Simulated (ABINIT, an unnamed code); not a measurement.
# BN (P6_3/mmc): elastic constants by linear response

How stiff is BN (P6_3/mmc), and how do its ions respond?

Main program and level: ABINIT 10.8.3; DFT LDA, scalar-relativistic, plane waves, PseudoDojo norm-conserving pseudopotentials.

The database entry behind the starting cell differs from later determinations by our own check (about 0.3 % short, minor phase), so it need not match the best structure at ambient conditions.

## Step 1: Set-up

It takes space group P6_3/mmc (No. 194, hexagonal). The conventional cell has a = 2.498 Å, b = 2.498 Å, c = 6.636 Å, α = 90.00°, β = 90.00°, γ = 120.00°. Nearest to B lie 3 N at 1.44 Å. Nearest to N lie 3 B at 1.44 Å. Farther neighbours and most contacts between anions are not listed.

Coordinates:

```xyz
4
Lattice="2.4982 0.0000 0.0000 -1.2491 2.1635 0.0000 0.0000 0.0000 6.6357" Properties=species:S:1:pos:R:3 pbc="T T T"
B     0.0000    1.4424    1.6589
B     1.2491    0.7212    4.9768
N     0.0000    1.4424    4.9768
N     1.2491    0.7212    1.6589
```

## Step 2: A first look

A first run with smearing and empty bands tells whether the crystal has a gap, which decides between fixed occupations and smearing later on.

Contents of probe.abi:

```
# ground state
tolvrs 1.0d-08
prtden 1
prtwf 1

# basis, mesh and filling
ecut 44.0
ecutsm 3.0
ngkpt 9 9 4
nshiftk 1
shiftk 0.0 0.0 0.0
istwfk *1
occopt 7
tsmear 0.005
nband 14
nstep 100
diemac 9.0
prtebands 0
prtgsr 0
useylm 1

# cell and atoms
acell 4.720989394 4.720989394 12.53965565
rprim 
    1.0 0.0 0.0
    -0.5 0.8660254038 0.0
    0.0 0.0 1.0
ntypat 2
znucl 5 7
natom 4
typat 1 1 2 2
xred 
    1/3 2/3 0.25
    2/3 1/3 0.75
    1/3 2/3 0.75
    2/3 1/3 0.25
pp_dirpath "./pseudo"
pseudos "B.upf, N.upf"
```

Run with:

```
OMP_NUM_THREADS=1 mpirun -n 4 abinit probe.abi > probe.log
```

Numbers of over 12 decimals in the logs are rounded to 6 here.

probe.abo, the main output file:

```text
[banners, grids, parts of the stress and lines that vanish by symmetry left out]
- input  file    -> probe.abi
- output file    -> probe.abo
- root for input  files -> probei
[...]
Symmetries : space group P6_3/m m c (#194); Bravais hP (primitive hexag.)
[...]
mpw =        3405          nfft =       72000          nkpt =          36
[...]
== DATASET  1 ==================================================================
[...]
cutoff_energies: {ecut:  44.0, pawecutdg:  -1.0, }
[...]
ETOT  1  -26.659887136904    -2.666E+01 1.255E-01 9.596E+02
 ETOT  2  -26.708349620743    -4.846E-02 3.696E-02 4.509E+02
 ETOT  3  -26.837745941109    -1.294E-01 1.667E-02 2.321E+01
 ETOT  4  -26.842512974976    -4.767E-03 1.353E-02 1.508E-01
 ETOT  5  -26.842523530215    -1.056E-05 1.453E-03 1.187E-03
 ETOT  6  -26.842523612495    -8.228E-08 3.508E-03 5.286E-05
 ETOT  7  -26.842523621888    -9.393E-09 1.214E-03 8.278E-08
 ETOT  8  -26.842523621897    -9.113E-12 7.301E-04 2.077E-10
 At SCF step    8       vres2   =  2.08E-10 < tolvrs=  1.00E-08 =>converged.
[...]
sigma(1 1)=  1.36722153E-04  sigma(3 2)=  0.00000000E+00
  sigma(2 2)=  1.36722153E-04  sigma(3 1)=  0.00000000E+00
  sigma(3 3)=  1.90326933E-05  sigma(2 1)=  0.00000000E+00
[...]
convergence: {deltae: -9.113E-12, res2:  2.077E-10, residm:  7.301E-04, diffor: null, }
etotal    :  -2.68425236E+01
[...]
sigma(1 1)=  1.36722153E-04  sigma(3 2)=  0.00000000E+00
  sigma(2 2)=  1.36722153E-04  sigma(3 1)=  0.00000000E+00
  sigma(3 3)=  1.90326933E-05  sigma(2 1)=  0.00000000E+00
[...]
- sigma(1 1)=  4.02250461E+00  sigma(3 2)=  0.00000000E+00
- sigma(2 2)=  4.02250461E+00  sigma(3 1)=  0.00000000E+00
- sigma(3 3)=  5.59961170E-01  sigma(2 1)=  0.00000000E+00
[...]
fcart      1.7110683790E-28 -1.6464763153E-28 -0.0000000000E+00
           strten      1.3672215290E-04  1.3672215273E-04  1.9032693333E-05
================================================================================

[key lines of the parts left out:]
pressure_GPa:  -2.8683E+00
```

It took 12 s on 4 MPI ranks of Intel Xeon Platinum 8488C (Sapphire Rapids), shared host.

Numbers from this step:

| Quantity | Value |
| --- | --- |
| volume per atom | 8.967 Å³ |
| pressure | -2.868 GPa |
| gap on the k-mesh | 4.257 eV |

A gap of 4.3 eV opens on this mesh, so the crystal is taken as an insulator.

## Step 3: Relaxation

The harmonic expansion needs vanishing forces, and a free crystal bears no stress, so cell and atoms are brought to rest. Stress is more sensitive to the basis than forces are: the last 3 Ha under the cutoff are smoothed with ecutsm.

Contents of relax.abi:

```
# relaxation
ionmov 2
optcell 2
dilatmx 1.08
ntime 40
tolmxf 1.0d-05
tolvrs 1.0d-14
prtwf 0
prtden 0
chksymtnons 0

# basis, mesh and filling
ecut 44.0
ecutsm 3.0
ngkpt 9 9 4
nshiftk 1
shiftk 0.0 0.0 0.0
istwfk *1
occopt 1
nband 8
nstep 100
diemac 9.0
prtebands 0
prtgsr 0
useylm 1

# cell and atoms
acell 4.720989394 4.720989394 12.53965565
rprim 
    1.0 0.0 0.0
    -0.5 0.8660254038 0.0
    0.0 0.0 1.0
ntypat 2
znucl 5 7
natom 4
typat 1 1 2 2
xred 
    1/3 2/3 0.25
    2/3 1/3 0.75
    1/3 2/3 0.75
    2/3 1/3 0.25
pp_dirpath "./pseudo"
pseudos "B.upf, N.upf"
```

Run with:

```
OMP_NUM_THREADS=1 mpirun -n 4 abinit relax.abi > relax.log
```

relax.abo, the main output file:

```text
[banners, grids, parts of the stress and lines that vanish by symmetry left out]
- input  file    -> relax.abi
- output file    -> relax.abo
- root for input  files -> relaxi
[...]
Symmetries : space group P6_3/m m c (#194); Bravais hP (primitive hexag.)
[...]
mpw =        4295          nfft =       92160          nkpt =          36
[...]
== DATASET  1 ==================================================================
[...]
cutoff_energies: {ecut:  44.0, pawecutdg:  -1.0, }
[...]
ETOT  1  -26.656895076417    -2.666E+01 2.351E-01 1.034E+03
 ETOT  2  -26.781975954969    -1.251E-01 8.624E-04 2.585E+02
 ETOT  3  -26.835428752552    -5.345E-02 7.481E-04 4.134E+01
 ETOT  4  -26.842508621428    -7.080E-03 7.478E-05 1.497E-01
 ETOT  5  -26.842522982720    -1.436E-05 2.684E-06 4.514E-03
[...]
At SCF step   13       vres2   =  7.59E-16 < tolvrs=  1.00E-14 =>converged.
[...]
sigma(1 1)=  1.36723689E-04  sigma(3 2)=  0.00000000E+00
  sigma(2 2)=  1.36723688E-04  sigma(3 1)=  0.00000000E+00
  sigma(3 3)=  1.90352129E-05  sigma(2 1)=  0.00000000E+00
[...]
convergence: {deltae: -2.913E-13, res2:  7.590E-16, residm:  1.512E-17, diffor: null, }
etotal    :  -2.68425236E+01
[...]
ETOT  1  -26.841692858632    -2.684E+01 9.381E-05 1.135E+01
[...]
At SCF step   11       vres2   =  2.95E-15 < tolvrs=  1.00E-14 =>converged.
[...]
sigma(1 1)= -1.58515594E-05  sigma(3 2)=  0.00000000E+00
  sigma(2 2)= -1.58515595E-05  sigma(3 1)=  0.00000000E+00
  sigma(3 3)=  1.82137285E-05  sigma(2 1)=  0.00000000E+00
[...]
convergence: {deltae:  2.164E-12, res2:  2.951E-15, residm:  1.060E-17, diffor: null, }
etotal    :  -2.68426471E+01
[...]
ETOT  1  -26.842647138287    -2.684E+01 8.347E-07 5.470E-02
[...]
At SCF step   10       vres2   =  7.40E-17 < tolvrs=  1.00E-14 =>converged.
[...]
sigma(1 1)= -1.09083001E-06  sigma(3 2)=  0.00000000E+00
  sigma(2 2)= -1.09083018E-06  sigma(3 1)=  0.00000000E+00
  sigma(3 3)=  1.78994695E-05  sigma(2 1)=  0.00000000E+00
[...]
convergence: {deltae: -9.450E-13, res2:  7.396E-17, residm:  5.633E-19, diffor: null, }
etotal    :  -2.68426508E+01
[...]
ETOT  1  -26.842654184585    -2.684E+01 1.327E-04 1.304E-02
[...]
At SCF step   10       vres2   =  1.72E-16 < tolvrs=  1.00E-14 =>converged.
[...]
sigma(1 1)=  1.07153163E-05  sigma(3 2)=  0.00000000E+00
  sigma(2 2)=  1.07153162E-05  sigma(3 1)=  0.00000000E+00
  sigma(3 3)=  1.69264461E-05  sigma(2 1)=  0.00000000E+00
[...]
convergence: {deltae: -1.400E-12, res2:  1.719E-16, residm:  4.060E-19, diffor: null, }
etotal    :  -2.68426559E+01
[...]
ETOT  1  -26.842606687941    -2.684E+01 3.779E-04 3.797E-01
[...]
sigma(1 1)=  2.93254682E-05  sigma(3 2)=  0.00000000E+00
  sigma(2 2)=  2.93254680E-05  sigma(3 1)=  0.00000000E+00
[...]
convergence: {deltae:  2.807E-13, res2:  1.397E-15, residm:  4.352E-18, diffor: null, }
etotal    :  -2.68426694E+01
[...]
ETOT  1  -26.842428183976    -2.684E+01 4.399E-03 1.780E+00
[...]
convergence: {deltae: -4.619E-13, res2:  1.389E-16, residm:  1.156E-17, diffor: null, }
etotal    :  -2.68426852E+01
[...]
ETOT  1  -26.842423389064    -2.684E+01 1.082E-03 2.088E+00
[...]
convergence: {deltae:  1.190E-12, res2:  1.241E-16, residm:  2.423E-18, diffor: null, }
etotal    :  -2.68426957E+01
[...]
ETOT  1  -26.842668961205    -2.684E+01 1.372E+00 2.822E-01
[...]
convergence: {deltae: -1.783E-12, res2:  3.866E-15, residm:  5.253E-18, diffor: null, }
etotal    :  -2.68426985E+01
[...]
ETOT  1  -26.842698484129    -2.684E+01 2.116E-09 2.399E-03
[...]
At SCF step    9       vres2   =  1.98E-15 < tolvrs=  1.00E-14 =>converged.
[...]
sigma(2 2)=  1.07178915E-07  sigma(3 1)=  0.00000000E+00
  sigma(3 3)= -9.00941067E-08  sigma(2 1)=  0.00000000E+00
[...]
convergence: {deltae:  2.807E-13, res2:  1.981E-15, residm:  2.294E-19, diffor: null, }
etotal    :  -2.68426988E+01
[...]
ETOT  1  -26.842698731662    -2.684E+01 4.535E-11 2.011E-04
[...]
ETOT  8  -26.842698761648    -4.015E-13 3.713E-18 1.120E-14
 ETOT  9  -26.842698761647     1.229E-12 2.774E-19 1.850E-17
 At SCF step    9       vres2   =  1.85E-17 < tolvrs=  1.00E-14 =>converged.
[...]
sigma(1 1)= -7.45693100E-09  sigma(3 2)=  0.00000000E+00
  sigma(2 2)= -7.45710813E-09  sigma(3 1)=  0.00000000E+00
  sigma(3 3)= -3.91414487E-09  sigma(2 1)=  0.00000000E+00
[...]
convergence: {deltae:  1.229E-12, res2:  1.850E-17, residm:  2.774E-19, diffor: null, }
etotal    :  -2.68426988E+01
[...]
At Broyd/MD step  10, gradients are converged :
[...]
sigma(1 1)= -7.45693100E-09  sigma(3 2)=  0.00000000E+00
  sigma(2 2)= -7.45710813E-09  sigma(3 1)=  0.00000000E+00
  sigma(3 3)= -3.91414487E-09  sigma(2 1)=  0.00000000E+00
[...]
- sigma(1 1)= -2.19390484E-04  sigma(3 2)=  0.00000000E+00
- sigma(2 2)= -2.19395696E-04  sigma(3 1)=  0.00000000E+00
- sigma(3 3)= -1.15158118E-04  sigma(2 1)=  0.00000000E+00
[...]
fcart      5.7244006622E-28  8.5929590844E-28 -0.0000000000E+00
           strten     -7.4569309963E-09 -7.4571081350E-09 -3.9141448667E-09
================================================================================

[key lines of the parts left out:]
pressure_GPa:   1.8465E-04
Total energy (etotal) [Ha]= -2.68426987616468E+01
```

It took 77 s on 4 MPI ranks; 5.1 min of CPU time.

The steps of the relaxation:

| step | energy less that of the first step (eV) | largest force (eV/Å) | volume (Å³) |
| --- | --- | --- | --- |
| 1 | 0.0000 | 0.0000 | 35.87 |
| 2 | -0.0034 | 0.0000 | 35.55 |
| 3 | -0.0035 | 0.0000 | 35.56 |
| 4 | -0.0036 | 0.0000 | 35.54 |
| 5 | -0.0040 | 0.0000 | 35.39 |
| 6 | -0.0044 | 0.0000 | 35.12 |
| 7 | -0.0047 | 0.0000 | 34.87 |
| 8 | -0.0048 | 0.0000 | 34.80 |
| 9 | -0.0048 | 0.0000 | 34.81 |
| 10 | -0.0048 | 0.0000 | 34.81 |

| conventional cell, symmetrised | before | after | change |
| --- | --- | --- | --- |
| a (Å) | 2.498 | 2.489 | -0.4 % |
| b (Å) | 2.498 | 2.489 | -0.4 % |
| c (Å) | 6.636 | 6.488 | -2.2 % |
| volume (Å³/atom) | 8.97 | 8.70 | -2.9 % |

Final coordinates:

```cif
data_structure
_symmetry_space_group_name_H-M 'P 1'
_symmetry_Int_Tables_number 1
_cell_length_a 2.4891
_cell_length_b 2.4891
_cell_length_c 6.4880
_cell_angle_alpha 90.000
_cell_angle_beta 90.000
_cell_angle_gamma 120.000
_cell_volume 34.81
loop_
_atom_site_label
_atom_site_type_symbol
_atom_site_fract_x
_atom_site_fract_y
_atom_site_fract_z
_atom_site_occupancy
B1 B 0.33333 0.66667 0.25000 1
B2 B 0.66667 0.33333 0.75000 1
N3 N 0.33333 0.66667 0.75000 1
N4 N 0.66667 0.33333 0.25000 1
```

Numbers from this step:

```
volume per atom : 8.703 Å³
pressure        : 1.85e-4 GPa
```

The volume changes by -2.9 % in this run and stands -2.9 % from the first cell.

## Step 4: Self-consistent run for the response

First-order wavefunctions inherit every error of the ground state, hence the very tight tolvrs. The mesh is shifted off Γ, since shifted meshes converge sums over the zone faster. ecutsm smooths the kinetic energy at the cutoff, which the strain response needs since the basis changes with the cell.

Contents of gs.abi:

```
# ground state
tolvrs 1.0d-16
prtden 1
prtwf 1

# basis, mesh and filling
ecut 44.0
ecutsm 3.0
ngkpt 9 9 4
nshiftk 1
shiftk 0.0 0.0 0.5
istwfk *1
occopt 1
nband 8
nstep 100
diemac 9.0
prtebands 0
prtgsr 0
useylm 1

# cell and atoms
acell 4.703802864 4.703802864 12.26062513
rprim 
    1.0 0.0 0.0
    -0.5 0.8660254038 0.0
    0.0 0.0 1.0
ntypat 2
znucl 5 7
natom 4
typat 1 1 2 2
xred 
    1/3 2/3 0.25
    2/3 1/3 0.75
    1/3 2/3 0.75
    2/3 1/3 0.25
pp_dirpath "./pseudo"
pseudos "B.upf, N.upf"
```

Run with:

```
OMP_NUM_THREADS=1 mpirun -n 4 abinit gs.abi > gs.log
```

gs.abo, the main output file:

```text
[banners, grids, parts of the stress and lines that vanish by symmetry left out]
- input  file    -> gs.abi
- output file    -> gs.abo
- root for input  files -> gsi
[...]
Symmetries : space group P6_3/m m c (#194); Bravais hP (primitive hexag.)
[...]
mpw =        3294          nfft =       67500          nkpt =          24
[...]
== DATASET  1 ==================================================================
[...]
cutoff_energies: {ecut:  44.0, pawecutdg:  -1.0, }
[...]
ETOT  1  -26.665961872181    -2.667E+01 2.853E-01 7.790E+02
 ETOT  2  -26.784668779378    -1.187E-01 1.505E-03 1.870E+02
 ETOT  3  -26.835742845639    -5.107E-02 1.294E-03 2.922E+01
 ETOT  4  -26.842683523430    -6.941E-03 7.225E-05 1.225E-01
 ETOT  5  -26.842698009446    -1.449E-05 3.716E-06 4.071E-03
[...]
ETOT 13  -26.842698859622     1.350E-13 2.861E-17 2.721E-15
 ETOT 14  -26.842698859623    -2.132E-13 1.063E-18 9.764E-17
 At SCF step   14       vres2   =  9.76E-17 < tolvrs=  1.00E-16 =>converged.
[...]
sigma(1 1)= -9.34090161E-09  sigma(3 2)=  0.00000000E+00
  sigma(2 2)= -9.34107875E-09  sigma(3 1)=  0.00000000E+00
  sigma(3 3)=  6.21262331E-09  sigma(2 1)=  0.00000000E+00
[...]
convergence: {deltae: -2.132E-13, res2:  9.764E-17, residm:  1.063E-18, diffor: null, }
etotal    :  -2.68426989E+01
[...]
sigma(1 1)= -9.34090161E-09  sigma(3 2)=  0.00000000E+00
  sigma(2 2)= -9.34107875E-09  sigma(3 1)=  0.00000000E+00
  sigma(3 3)=  6.21262331E-09  sigma(2 1)=  0.00000000E+00
[...]
- sigma(1 1)= -2.74818814E-04  sigma(3 2)=  0.00000000E+00
- sigma(2 2)= -2.74824025E-04  sigma(3 1)=  0.00000000E+00
- sigma(3 3)=  1.82781688E-04  sigma(2 1)=  0.00000000E+00
[...]
fcart      4.5795205301E-28  2.6439874108E-28  1.4055506343E-27
           strten     -9.3409016147E-09 -9.3410787490E-09  6.2126233125E-09
================================================================================

[key lines of the parts left out:]
pressure_GPa:   1.2229E-04
```

Wall time 7.7 s (4 MPI ranks); 30 s of CPU time.

This step gave:

| Property | Result |
| --- | --- |
| pressure | 1.22e-4 GPa |

The cell stands at 1.2e-4 GPa, close enough for phonons.

## Step 5: Empty bands

Empty bands on the ground state's density check that the gap assumed so far is there in this cell.

Contents of gap.abi:

```
# empty bands on the ground state's density
iscf -2
getden_filepath "gso_DEN"
tolwfr 1.0d-12
nbdbuf 2
prtwf 0

# basis, mesh and filling
ecut 44.0
ecutsm 3.0
ngkpt 9 9 4
nshiftk 1
shiftk 0.0 0.0 0.0
istwfk *1
occopt 1
nband 12
nstep 100
diemac 9.0
prtebands 0
prtgsr 0
useylm 1

# cell and atoms
acell 4.703802864 4.703802864 12.26062513
rprim 
    1.0 0.0 0.0
    -0.5 0.8660254038 0.0
    0.0 0.0 1.0
ntypat 2
znucl 5 7
natom 4
typat 1 1 2 2
xred 
    1/3 2/3 0.25
    2/3 1/3 0.75
    1/3 2/3 0.75
    2/3 1/3 0.25
pp_dirpath "./pseudo"
pseudos "B.upf, N.upf"
```

Run with:

```
OMP_NUM_THREADS=1 mpirun -n 4 abinit gap.abi > gap.log
```

gap.abo, the main output file:

```text
[banners, grids, parts of the stress and lines that vanish by symmetry left out]
- input  file    -> gap.abi
- output file    -> gap.abo
- root for input  files -> gapi
[...]
Symmetries : space group P6_3/m m c (#194); Bravais hP (primitive hexag.)
[...]
mpw =        3302          nfft =       67500          nkpt =          36
[...]
== DATASET  1 ==================================================================
[...]
cutoff_energies: {ecut:  44.0, pawecutdg:  -1.0, }
[...]
-outvars: echo values of variables after computation
            acell      4.7038028640E+00  4.7038028640E+00  1.2260625130E+01 Bohr
================================================================================
```

Elapsed: 8.5 s, on 4 MPI ranks.

Numbers from this step:

```yaml
gap_on_the_k_mesh: 4.252 eV
```

In this cell the gap on the mesh is 4.3 eV, indirect (smallest direct 4.5 eV), so fixed occupations hold.

(Continued in part 2 of 4.)

[Host names and launcher messages were left out of these logs when they were recorded.]

[Logs are printed without paths, hosts, clocks, repeated set-up lines and the standing remarks that a program may print on its own settings, such as how far it seeks lower states.]

[Hosts, paths, dates, database ids (printed as entryN), source tags and the programs' standing remarks are cut or masked in the printed files.]
